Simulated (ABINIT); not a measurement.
# A GW chain in ABINIT: K2Se (Fm-3m)

Aim: the G0W0 gap of K2Se (Fm-3m) on LDA, step by step.

Program: ABINIT 10.8.3. Level of theory: LDA and many-body steps on it, plane waves. Results are calculated unless marked as measured.

### Step 1. Starting point

The structure is cubic, space group Fm-3m (No. 225). Conventional cell: a = 7.676 Å, b = 7.676 Å, c = 7.676 Å, α = 90.00°, β = 90.00°, γ = 90.00°. Nearest to K lie 4 Se at 3.32 Å. Nearest to Se lie 8 K at 3.32 Å. Farther neighbours and most contacts between anions are not listed.

The cell and positions come from the Crystallography Open Database and are kept as given unless a step says otherwise.

### Step 2. Ground state

This step: ABINIT 10.8.3; DFT, LDA, plane waves, norm-conserving pseudopotentials.

The ground-state density comes first.

run.abi reads:

```
acell 3*1.0 Angstrom
rprim 
  0.000000000000 3.838000000000 3.838000000000
  3.838000000000 0.000000000000 3.838000000000
  3.838000000000 3.838000000000 0.000000000000
ntypat 2
znucl 19 34
natom 3
typat 1 1 2
xred 
  0.250000000000 0.250000000000 0.250000000000
  0.750000000000 0.750000000000 0.750000000000
  0.000000000000 0.000000000000 0.000000000000
pp_dirpath "pseudos"
pseudos "K.upf, Se.upf"
ecut 48
ngkpt 6 6 6
nshiftk 1
shiftk 0 0 0
kptopt 1
chksymbreak 0
nband 26
occopt 1
tolvrs 1e-10
nstep 60
prtwf 0
optforces 0
optstress 0
indata_prefix "in"
outdata_prefix "out"
tmpdata_prefix "tmp"
```

The run is started by

```
$ OMP_NUM_THREADS=1 mpirun -n 4 abinit run.abi > log
```

Numbers of over 12 decimals in the logs are rounded to 6 here.

Log:

```text
.Version 10.8.3 of ABINIT. v10.8.2 released Aug 2026.

 Symmetries : space group Fm -3 m (#225); Bravais cF (face-center cubic)
================================================================================
 Values of the parameters that define the memory need of the present run
     intxc =       0    ionmov =       0      iscf =       7    lmnmax =       6
     lnmax =       6     mgfft =      64  mpssoang =       3    mqgrid =    3001
     natom =       3  nloc_mem =       1    nspden =       1   nspinor =       1
    nsppol =       1      nsym =      48    n1xccc =    2501    ntypat =       2
    occopt =       1   xclevel =       1
-    mband =          26        mffmem =           1         mkmem =           4
       mpw =       12154          nfft =      262144          nkpt =          16
================================================================================
  Rough estimation (10% accuracy) of disk space for files :
================================================================================

--------------------------------------------------------------------------------
------------- Echo of variables that govern the present computation ------------
--------------------------------------------------------------------------------
 -outvars: echo values of preprocessed input variables --------
            acell      1.8897261259E+00  1.8897261259E+00  1.8897261259E+00 Bohr

      chksymbreak           0
             ecut      4.80000000E+01 Hartree
-          fftalg         312

              ixc       -1012
              kpt      0.00000000E+00  0.00000000E+00  0.00000000E+00
                       1.66666667E-01  0.00000000E+00  0.00000000E+00
                       3.33333333E-01  0.00000000E+00  0.00000000E+00
                       5.00000000E-01  0.00000000E+00  0.00000000E+00
                       1.66666667E-01  1.66666667E-01  0.00000000E+00
                       3.33333333E-01  1.66666667E-01  0.00000000E+00
                       5.00000000E-01  1.66666667E-01  0.00000000E+00
                      -3.33333333E-01  1.66666667E-01  0.00000000E+00
                      -1.66666667E-01  1.66666667E-01  0.00000000E+00
   [... 5 further rows ...]
                      -3.33333333E-01  3.33333333E-01  1.66666667E-01
                      -3.33333333E-01  5.00000000E-01  1.66666667E-01
         kptrlatt        6    0    0      0    6    0      0    0    6
          kptrlen      6.15417846E+01
P           mkmem           4
            natom           3
            nband          26
            ngfft          64      64      64
             nkpt          16
            nstep          60
             nsym          48
           ntypat           2
              occ      2.000000  2.000000  2.000000  2.000000  2.000000  2.000000
                       2.000000  2.000000  2.000000  2.000000  2.000000  2.000000
                       2.000000  2.000000  2.000000  2.000000  2.000000  2.000000
                       2.000000  2.000000  2.000000  0.000000  0.000000  0.000000
                       0.000000  0.000000
        optforces           0
        optstress           0
            prtwf           0
            rprim      0.0000000000E+00  3.8380000000E+00  3.8380000000E+00
[...]
spgroup         225

           tolvrs      1.00000000E-10

             xred      2.5000000000E-01  2.5000000000E-01  2.5000000000E-01
[...]
znucl       19.00000   34.00000

================================================================================

 chkinp: Checking input parameters for consistency.

================================================================================
== DATASET  1 ==================================================================
-   mpi_nproc: 4, omp_nthreads: 1 (-1 if OMP is not activated)

--- !DatasetInfo
iteration_state: {dtset: 1, }
dimensions: {natom: 3, nkpt: 16, mband: 26, nsppol: 1, nspinor: 1, nspden: 1, mpw: 12154, }
cutoff_energies: {ecut:  48.0, pawecutdg:  -1.0, }
electrons: {nelect:   4.20000000E+01, charge:   0.00000000E+00, occopt:   1.00000000E+00, tsmear:   1.00000000E-02, }

 Real(R)+Recip(G) space primitive vectors, cartesian coordinates (Bohr,Bohr^-1):
 R(1)=  0.0000000  7.2527689  7.2527689  G(1)= -0.0689392  0.0689392  0.0689392
 R(2)=  7.2527689  0.0000000  7.2527689  G(2)=  0.0689392 -0.0689392  0.0689392
 R(3)=  7.2527689  7.2527689  0.0000000  G(3)=  0.0689392  0.0689392 -0.0689392
 Unit cell volume ucvol=  7.6302982E+02 bohr^3
 Angles (23,13,12)=  6.00000000E+01  6.00000000E+01  6.00000000E+01 degrees

 getcut: wavevector=  0.0000  0.0000  0.0000  ngfft=  64  64  64
         ecut(hartree)=     48.000   => boxcut(ratio)=   2.00067

--- Pseudopotential description ------------------------------------------------
- K Generated using ONCVPSP code by D. R. Hamann
- 19.00000   9.00000  180309                  znucl, zion, pspdat
12 -1012 2 -1 2170                            pspcod,pspxc,lmax,lloc,mmax
     nproj     2     2     2
  pspatm : epsatm=    8.21740868
         --- l  ekb(1:nproj) -->
[...]
pspatm: atomic psp has been read  and splines computed

- Se Generated using ONCVPSP code by D. R. Hamann
- 34.00000  24.00000  180309                  znucl, zion, pspdat
12 -1012 2 -1 1198                            pspcod,pspxc,lmax,lloc,mmax
     nproj     2     2     2
  pspatm : epsatm=   25.89836092
         --- l  ekb(1:nproj) -->
[...]
pspatm: atomic psp has been read  and splines computed

   1.77799349E+03                                ecore*ucvol(ha*bohr**3)
--------------------------------------------------------------------------------

_setup2: Arith. and geom. avg. npw (full set) are   12118.699   12118.679

================================================================================

--- !BeginCycle
iteration_state: {dtset: 1, }
solver: {iscf: 7, nstep: 60, nline: 4, wfoptalg: 0, }
tolerances: {tolvrs: 1.00E-10, }

     iter   Etot(hartree)      deltaE(h)  residm     vres2
 ETOT  1  -397.95425252476    -3.980E+02 1.955E+00 4.825E+02
 ETOT  2  -401.12832886378    -3.174E+00 3.816E-02 3.616E+03
 ETOT  3  -401.34474532175    -2.164E-01 5.532E-03 1.212E+03
 ETOT  4  -401.44201855179    -9.727E-02 1.253E-02 2.653E+01
 ETOT  5  -401.44149086925     5.277E-04 1.473E-03 3.195E+01
 ETOT  6  -401.44350604923    -2.015E-03 8.971E-04 3.694E+00
 ETOT  7  -401.44375898340    -2.529E-04 4.512E-04 3.443E-01
 ETOT  8  -401.44378023597    -2.125E-05 6.257E-04 5.989E-02
 ETOT  9  -401.44378466794    -4.432E-06 1.852E-04 7.841E-04
 ETOT 10  -401.44378473065    -6.271E-08 3.892E-04 2.395E-06
 ETOT 11  -401.44378473090    -2.476E-10 8.631E-05 1.000E-07
 ETOT 12  -401.44378473086     3.888E-11 1.858E-04 7.097E-09
 ETOT 13  -401.44378473084     2.035E-11 4.312E-05 8.069E-10
 ETOT 14  -401.44378473089    -5.275E-11 7.932E-05 1.589E-11

 At SCF step   14       vres2   =  1.59E-11 < tolvrs=  1.00E-10 =>converged.

--- !ResultsGS
iteration_state: {dtset: 1, }
comment   : Summary of ground state results
lattice_vectors:
- [  0.0000000,   7.2527689,   7.2527689, ]
- [  7.2527689,   0.0000000,   7.2527689, ]
- [  7.2527689,   7.2527689,   0.0000000, ]
lattice_lengths: [  10.25696,   10.25696,   10.25696, ]
lattice_angles: [ 60.000,  60.000,  60.000, ] # degrees, (23, 13, 12)
lattice_volume:   7.6302982E+02
convergence: {deltae: -5.275E-11, res2:  1.589E-11, residm:  7.932E-05, diffor:  0.000E+00, }
etotal    :  -4.01443785E+02
entropy   :   0.00000000E+00
fermie    :   4.89749087E-02
cartesian_stress_tensor: null
pressure_GPa: null
xred      :
- [  2.5000E-01,   2.5000E-01,   2.5000E-01,  K]
- [  7.5000E-01,   7.5000E-01,   7.5000E-01,  K]
- [  0.0000E+00,   0.0000E+00,   0.0000E+00, Se]
cartesian_forces: null
force_length_stats: {min: null, max: null, mean: null, }

 Integrated electronic density in atomic spheres:
 ------------------------------------------------
 Atom  Sphere_radius  Integrated_density
[...]
2        2.00000          6.90785972
    3        2.00000         21.23082478
================================================================================

 ----iterations are completed or convergence reached----

 Mean square residual over all n,k,spin=   46.940E-08; max=  79.319E-06
 reduced coordinates (array xred) for    3 atoms
       0.250000000000      0.250000000000      0.250000000000
       0.750000000000      0.750000000000      0.750000000000
       0.000000000000      0.000000000000      0.000000000000
 rms dE/dt=  0.0000E+00; max dE/dt=  0.0000E+00; dE/dt below (all hartree)
    1       0.000000000000      0.000000000000      0.000000000000
    2       0.000000000000      0.000000000000      0.000000000000
    3       0.000000000000      0.000000000000      0.000000000000

 cartesian coordinates (angstrom) at end:
    1      1.919000     1.919000     1.919000
    2      5.757000     5.757000     5.757000
    3      0.000000     0.000000     0.000000
 length scales=  1.889726125908  1.889726125908  1.889726125908 bohr
              =  1.000000000000  1.000000000000  1.000000000000 angstroms
 prteigrs : about to open file out_EIG
 Fermi (or HOMO) energy (hartree) =   0.04897   Average Vxc (hartree)=  -0.28737
 Eigenvalues (hartree) for nkpt=  16  k points:
 kpt#   1, nband= 26, wtk=  0.00463, kpt=  0.0000  0.0000  0.0000 (reduced coord)
  -7.45944   -5.25567   -5.25567   -5.25567   -1.60633   -1.60633   -1.60633   -1.60626
  -1.60626   -1.01655   -1.01440   -0.42026   -0.42026   -0.42026   -0.41332   -0.41332
  -0.41332   -0.32229    0.04377    0.04377    0.04377    0.11863    0.23849    0.23849
   0.31191    0.31191
 prteigrs : prtvol=0 or 1, do not print more k-points.

--- !EnergyTerms
iteration_state     : {dtset: 1, }
comment             : Components of total free energy in Hartree
kinetic             :  1.66491938988122E+02
hartree             :  1.86176887906018E+02
xc                  : -4.47960356889034E+01
Ewald energy        : -1.46600480852695E+02
psp_core            :  2.33017563606370E+00
local_psp           : -4.85425127639007E+02
non_local_psp       : -7.96211430804871E+01
total_energy        : -4.01443784730889E+02
total_energy_eV     : -1.09238418823607E+04
band_energy         : -7.19859541356253E+01

== END DATASET(S) ==============================================================
================================================================================

 -outvars: echo values of variables after computation  --------
           etotal     -4.0144378473E+02
            nband          26
             nkpt          16
          spgroup         225
 [... the other variables as echoed above ...]

 Calculation completed.
```

The job ended after 58 s (4 MPI ranks of Arm Neoverse V1, shared host; peak memory 0.55 GiB).

Numbers from this step:

```yaml
total_energy: -10923.8419 eV
gap: 1.896 eV
k_of_the_valence_top: 0.5, 0.5, 0
k_of_the_conduction_bottom: 0, 0, 0
least_direct_gap: 2.037 eV
```

The gap is indirect, with the least direct gap 0.14 eV higher.

(Part 1 of 3 ends here.)

[Paths, hosts, dates, memory and timing lines, banners, echoed tables and standing remarks are left out of the program output.]

[Logs are printed without paths, hosts, clocks, repeated set-up lines and the standing remarks that a program may print on its own settings, such as how far it seeks lower states.]

[Runs of the session that timed out or met a known fault of the program may be left out.]

[Hosts, paths, dates, database ids (printed as entryN), source tags and the programs' standing remarks are cut or masked in the printed files.]

[G0W0 gaps are taken among the corrected bands and points alone; a level outside them can change the order at an edge.]

[Where the unnamed code stands beside ABINIT at settings called matched, ABINIT's density can come from a denser mesh and the files from another edition; pairs whose starting gaps differed by over 0.03 eV were left out, so agreement reads better than it is.]
